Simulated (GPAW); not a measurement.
## GaN: convergence and level of theory in optics

How far do the settings move the optical read-outs of GaN?

Main program and level: GPAW 26.7.0; DFT, PBE, plane-wave PAW (GPAW data sets), scalar-relativistic, RPA, optical limit.

## (1) Set-up

The structure is cubic, space group F-43m (No. 216). Conventional cell: a = 4.507 Å, b = 4.507 Å, c = 4.507 Å, α = 90.00°, β = 90.00°, γ = 90.00°. Nearest to Ga lie 4 N at 1.95 Å. Nearest to N lie 4 Ga at 1.95 Å. Farther neighbours and most contacts between anions are not listed.

Structure file:

```
Ga N
1.0
     0.00000    2.25350    2.25350
     2.25350    0.00000    2.25350
     2.25350    2.25350    0.00000
Ga N
1 1
Direct
  0.00000 0.00000 0.00000
  0.25000 0.25000 0.25000
```

## (2) Ground state

First the ground state: is it a metal or has it a gap?

This step: DFT, PBE, plane-wave PAW (GPAW data sets), scalar-relativistic, ground state (GPAW 26.7.0).

The input, gs.py:

```python
from ase import Atoms
from ase.dft.bandgap import bandgap
from gpaw import GPAW, PW, FermiDirac

atoms = Atoms(['Ga', 'N'],
              cell=[[0.000000000000, 2.253500607500, 2.253500607500],
                    [2.253500607500, 0.000000000000, 2.253500607500],
                    [2.253500607500, 2.253500607500, 0.000000000000]],
              scaled_positions=[[0.000000000000, 0.000000000000, 0.000000000000],
                                [0.250000000000, 0.250000000000, 0.250000000000]],
              pbc=[True, True, True])
atoms.calc = GPAW(mode=PW(500), xc='PBE', kpts={'size': (9, 9, 9), 'gamma': True},
                  occupations=FermiDirac(0.05), maxiter=150, txt='gs.txt')
print('energy (eV)', atoms.get_potential_energy())
print('Fermi level (eV)', atoms.calc.get_fermi_level())
print('valence electrons', atoms.calc.get_number_of_electrons())
print('gap (eV)', bandgap(atoms.calc, output=None)[0])
print('direct gap (eV)', bandgap(atoms.calc, direct=True, output=None)[0])
atoms.calc.write('gs.gpw')
```

Run with:

```bash
OMP_NUM_THREADS=1 python gs.py
```

Numbers of over 12 decimals in the logs are rounded to 6 here.

Output:

```text
__  _  _
 | _ |_)|_||  |
 |__||  | ||/\| - 26.7.0

Versions:
  Python: 3.12.14
  ASE:    3.29.0
  Numpy:  2.5.5
  Scipy:  1.18.1
  Libxc:  7.0.0

Input parameters:
  mode=PW(ecut=500.0),
  kpts=MonkhorstPack(size=(9, 9, 9), gamma=True),
  maxiter=150,
  occupations=Occupations(name='fermi-dirac', width=0.05, fixmagmom=False),
  xc=XC(name='PBE')

Diagonalizing LCAO Hamiltonian
Converting LCAO to pw mode

           N
[...]
|          1 |         6.454 |     2.000 |
|          2 |         6.454 |     2.000 |
[...]
|          6 |        16.806 |     0.000 |
|          7 |        16.806 |     0.000 |

Gap: 1.709 eV
Transition (v -> c):
  (s=0, k=0, n=3, [0.00, 0.00, 0.00]) -> (s=0, k=0, n=4, [0.00, 0.00, 0.00])
No difference between direct/indirect transitions

--- standard output ---
energy (eV) -11.491721
Fermi level (eV) 7.332939
valence electrons 8.0
gap (eV) 1.708825
direct gap (eV) 1.708825
[key lines of the parts left out:]
Converged in 8 steps
Free energy:     -11.491721
dipole moment: (-12.585783, -12.585783, -12.585783)  # |e|*Ang
```

Wall time 4.1 s (1 thread of Arm Neoverse V2, shared host); peak memory 0.12 GiB.

This step gave:

| Property | Result |
| --- | --- |
| energy | -11.49 eV |
| Fermi energy | 7.333 eV |
| gap on the k-mesh | 1.709 eV |
| direct gap on the mesh | 1.709 eV |
| electrons | 8 |

There is a gap, 1.71 eV on this mesh (points off the mesh can give less), so no carriers' term is needed.

## (3) Bands for the response

The response needs many more empty bands than the density does.

This step: DFT, PBE, plane-wave PAW (GPAW data sets), scalar-relativistic, bands at fixed density (GPAW 26.7.0).

The input, nscf.py:

```python
from ase.dft.bandgap import bandgap
from gpaw import GPAW, FermiDirac

calc = GPAW('gs.gpw').fixed_density(kpts={'size': (13, 13, 13), 'gamma': True}, nbands=24, convergence={'bands': 18},
                                    occupations=FermiDirac(0.001), txt='nscf.txt')
print('gap (eV)', bandgap(calc, output=None)[0])
print('direct gap (eV)', bandgap(calc, direct=True, output=None)[0])
print('top band over the Fermi level (eV)', min(calc.get_eigenvalues(kpt=k)[17] for k in range(len(calc.get_ibz_k_points()))) - calc.get_fermi_level())
calc.write('full.gpw', mode='all')
```

Run with:

```bash
OMP_NUM_THREADS=1 python nscf.py
```

Output:

```text
Diagonalizing LCAO Hamiltonian
Converting LCAO to pw mode
convergence criteria:
- Maximum integral of absolute [eigenst]ate change: 4e-08 eV^2 / valence electron
maximum number of iterations: 150

SCF iterations
|iter     |      energy | eigst |  dens |
|iter:   1||             | +3.09 |       |
|iter:   2||             | +1.15 |       |
|iter:   3||             | -1.69 |       |
|iter:   4||             | -3.71 |       |
|iter:   5||             | -6.09 |       |
|iter:   6||             | -7.22 |       |
|iter:   7||             | -8.15c|       |
SCF steps: 7
  __  _  _
 | _ |_)|_||  |
 |__||  | ||/\| - 26.7.0

Versions:
  Python: 3.12.14
  ASE:    3.29.0
  Numpy:  2.5.5
  Scipy:  1.18.1
  Libxc:  7.0.0

Input parameters:
  mode=PW(ecut=500.0),
  convergence={'bands': 18},
  gpts=array([18, 18, 18]),
  kpts=MonkhorstPack(size=(13, 13, 13), gamma=True),
  maxiter=150,
  nbands=24,
  occupations=Occupations(name='fermi-dirac', width=0.001, fixmagmom=False),
  parallel={},
  xc=XC(name='PBE')

--- standard output ---
gap (eV) 1.708825
direct gap (eV) 1.708825
top band over the Fermi level (eV) 28.264770
```

The job ended after 15 s (1 thread; peak memory 0.16 GiB).

## (4) Dielectric function, RPA

Local fields let the induced charge screen the field inside the cell, which as a rule lowers ε, most along directions where the density is uneven.

This step: DFT, PBE, plane-wave PAW (GPAW data sets), scalar-relativistic, RPA, optical limit (GPAW 26.7.0).

The input, df.py:

```python
from gpaw.response.df import DielectricFunction

df = DielectricFunction('full.gpw', frequencies={'type': 'nonlinear', 'domega0': 0.03, 'omega2': 8},
                        ecut=60,
                        eta=0.1,
                        nbands=18,
                        txt='df.txt')
for direction in ['x']:
    df.get_dielectric_function(xc='RPA', direction=direction, filename=f'df_{direction}.csv')
```

Run with:

```bash
OMP_NUM_THREADS=1 python df.py
```

Output:

```text
Using integrator: PointIntegrator
NonLinearFrequencyDescriptor(from 0.000 to 49.084 eV, 463 points)
Nonperiodic BCs:  [False False False]
Using integrator: PointIntegrator
NonLinearFrequencyDescriptor(from 0.000 to 49.084 eV, 463 points)
Nonperiodic BCs:  [False False False]

Calculating chi0 body with:
    Ground state adapter containing:
    Number of spins: 1
    Number of kpoints: 2197
    Number of irreducible kpoints: 84
    Number of completely occupied states: 4
    Number of partially occupied states: 4

    Linear response parametrization:
    q_c: [0.0, 0.0, 0.0]
[...]
Calculating chi0 optical extensions with:
    Ground state adapter containing:
    Number of spins: 1
    Number of kpoints: 2197
    Number of irreducible kpoints: 84
    Number of completely occupied states: 4
    Number of partially occupied states: 4

    Linear response parametrization:
    Number of frequency points: 463
    Planewave cutoff: 60.0
    Number of bands: 18
    Number of planewaves: 27
    Broadening (eta): 0.1
Integrating chi0 head and wings.

Symmetries of q_c:
    Direct symmetries (Uq -> q): 24
    Indirect symmetries (TUq -> q): 24
In total 48 allowed symmetries.

84 groups of equivalent kpoints. 96.176604% reduction.

Integral kind: spectral function wings
```

Wall time 3.2 s (1 thread); peak memory 0.21 GiB.

This step gave:

- electronic dielectric constant ε∞, mean over x, y and z (by symmetry where fewer were run): 5.738
- main peak of Im epsilon, first axis: 7.202 eV

The Im ε, E ∥ x has structure finer than the step of the table below, so its rows give means over 0.5 eV, whole bins alone (the curve runs from 0 to 21.9 eV). Peaks (eV: height): 3.59: 2.87, 5.51: 4.76, 6.12: 7.74, 7.21: 8.73, 7.79: 7.44, 9.89: 5.92, 11.87: 5.39.

Values under the direct gap are tails of Lorentzian lines. Im ε, E ∥ x against photon energy; means over each step:

photon energy (eV), Im ε, E ∥ x and a bar:
```
      0.5       0.02 
      1.0       0.06 
      1.5       0.45 ##
      2.0       0.53 ##
      2.5       1.66 ######
      3.0       1.30 #####
      3.5       2.26 ########
      4.0       1.57 ######
      4.5       2.60 ##########
      5.0       2.72 ##########
      5.5       3.91 ###############
      6.0       6.05 #######################
      6.5       6.68 #########################
      7.0       7.93 ##############################
      7.5       6.80 ##########################
      8.0       6.08 #######################
      8.5       3.07 ############
      9.0       4.93 ###################
      9.5       5.67 #####################
     10.0       5.17 ####################
     10.5       3.86 ###############
     11.0       4.11 ###############
     11.5       4.98 ###################
     12.0       5.31 ####################
     12.5       4.03 ###############
     13.0       3.20 ############
     13.5       2.51 #########
     14.0       1.86 #######
     14.5       1.63 ######
     15.0       1.31 #####
     15.5       0.99 ####
     16.0       1.00 ####
     16.5       0.77 ###
     17.0       0.81 ###
     17.5       0.63 ##
     18.0       0.71 ###
     18.5       0.58 ##
     19.0       0.44 ##
     19.5       0.41 #
     20.0       0.45 ##
     20.5       0.43 ##
     21.0       0.36 #
     21.5       0.31 #
```

## (5) ALDA kernel

ALDA on top of RPA lets exchange and correlation respond too.

This step: DFT, PBE, plane-wave PAW (GPAW data sets), scalar-relativistic, linear-response TDDFT with the ALDA kernel, optical limit (GPAW 26.7.0).

df.py, as its differences from that of step 4:

```diff
@@ -8,2 +8,2 @@
 for direction in ['x']:
-    df.get_dielectric_function(xc='RPA', direction=direction, filename=f'df_{direction}.csv')
+    df.get_dielectric_function(xc='ALDA', direction=direction, filename=f'df_{direction}.csv')
```

Run with:

```bash
OMP_NUM_THREADS=1 python df.py
```

Output:

```text
Using integrator: PointIntegrator
NonLinearFrequencyDescriptor(from 0.000 to 49.084 eV, 463 points)
Nonperiodic BCs:  [False False False]
Using integrator: PointIntegrator
NonLinearFrequencyDescriptor(from 0.000 to 49.084 eV, 463 points)
Nonperiodic BCs:  [False False False]

Calculating chi0 body with:
    Ground state adapter containing:
    Number of spins: 1
    Number of kpoints: 2197
    Number of irreducible kpoints: 84
    Number of completely occupied states: 4
    Number of partially occupied states: 4

    Linear response parametrization:
    q_c: [0.0, 0.0, 0.0]
[...]
Calculating chi0 optical extensions with:
    Ground state adapter containing:
    Number of spins: 1
    Number of kpoints: 2197
    Number of irreducible kpoints: 84
    Number of completely occupied states: 4
    Number of partially occupied states: 4

    Linear response parametrization:
    Number of frequency points: 463
    Planewave cutoff: 60.0
    Number of bands: 18
    Number of planewaves: 27
    Broadening (eta): 0.1
Integrating chi0 head and wings.

Symmetries of q_c:
    Direct symmetries (Uq -> q): 24
    Indirect symmetries (TUq -> q): 24
In total 48 allowed symmetries.

84 groups of equivalent kpoints. 96.176604% reduction.

Integral kind: spectral function wings
```

Elapsed: 3.7 s, on 1 thread; peak memory 0.34 GiB.

Numbers from this step:

```
electronic dielectric constant ε∞, mean over x, y and z (by symmetry where fewer were run) : 5.987
main peak of Im epsilon, first axis                                                        : 7.184 eV
```

The Im ε has structure finer than the step of the table below, so its rows give means over 1 eV, whole bins alone (the curve runs from 0 to 21.9 eV). Peaks (eV: height): base run 3.6: 2.87, 5.5: 4.76, 6.1: 7.74, 7.2: 8.73, 7.8: 7.44, 9.9: 5.92, 11.9: 5.39; ALDA kernel 3.6: 3.13, 5.5: 5.32, 6.1: 8.71, 7.2: 8.87, 7.8: 7.27, 9.5: 6.20, 11.8: 5.59.

The runs together. Table of Im ε by photon energy; means over each step:

```csv
photon energy (eV),base run,ALDA kernel
1,0.0781,0.0828
2,0.932,0.987
3,1.47,1.60
4,2.06,2.29
5,3.06,3.48
6,5.47,6.24
7,7.52,7.87
8,5.52,5.28
9,4.58,4.82
10,5.09,5.21
11,4.15,4.35
12,5.09,5.14
13,3.16,3.04
14,1.90,1.80
15,1.29,1.22
16,0.917,0.887
17,0.770,0.751
18,0.666,0.643
19,0.453,0.419
20,0.439,0.424
21,0.363,0.352
```

ε∞ goes from 5.74 to 5.99 and the main peak goes from 7.20 to 7.18 eV, at about the same cost with the bands' step included (this step alone took 3.7 s, against 3.2 s).

## (6) Results

```
electronic dielectric constant ε∞, mean over x, y and z (by symmetry where fewer were run) (RPA) : 5.74
main peak of Im epsilon, first axis                                                              : 7.20 eV
```

**Reading.** ε∞ moves in “ALDA kernel” (+4 %). On the mesh the gap is 1.71 eV and the least direct gap 1.71 eV. In the base spectrum excitons and phonon-assisted transitions are missing; PBE gaps are as a rule too small, which pulls the onset down and ε∞ up. The sum runs over mesh points, so small or evenly spaced maxima can still be ripples of the mesh. Besides steps told in other documents, this task had 1 run with a known fault of program or setting; those not told in a step above aren't shown.

[Machine, clock and banner lines and Python warnings are left out of the logs.]

[Logs are printed without paths, hosts, clocks, repeated set-up lines and the standing remarks that a program may print on its own settings, such as how far it seeks lower states.]

[Hosts, paths, dates, database ids (printed as entryN), source tags and the programs' standing remarks are cut or masked in the printed files.]
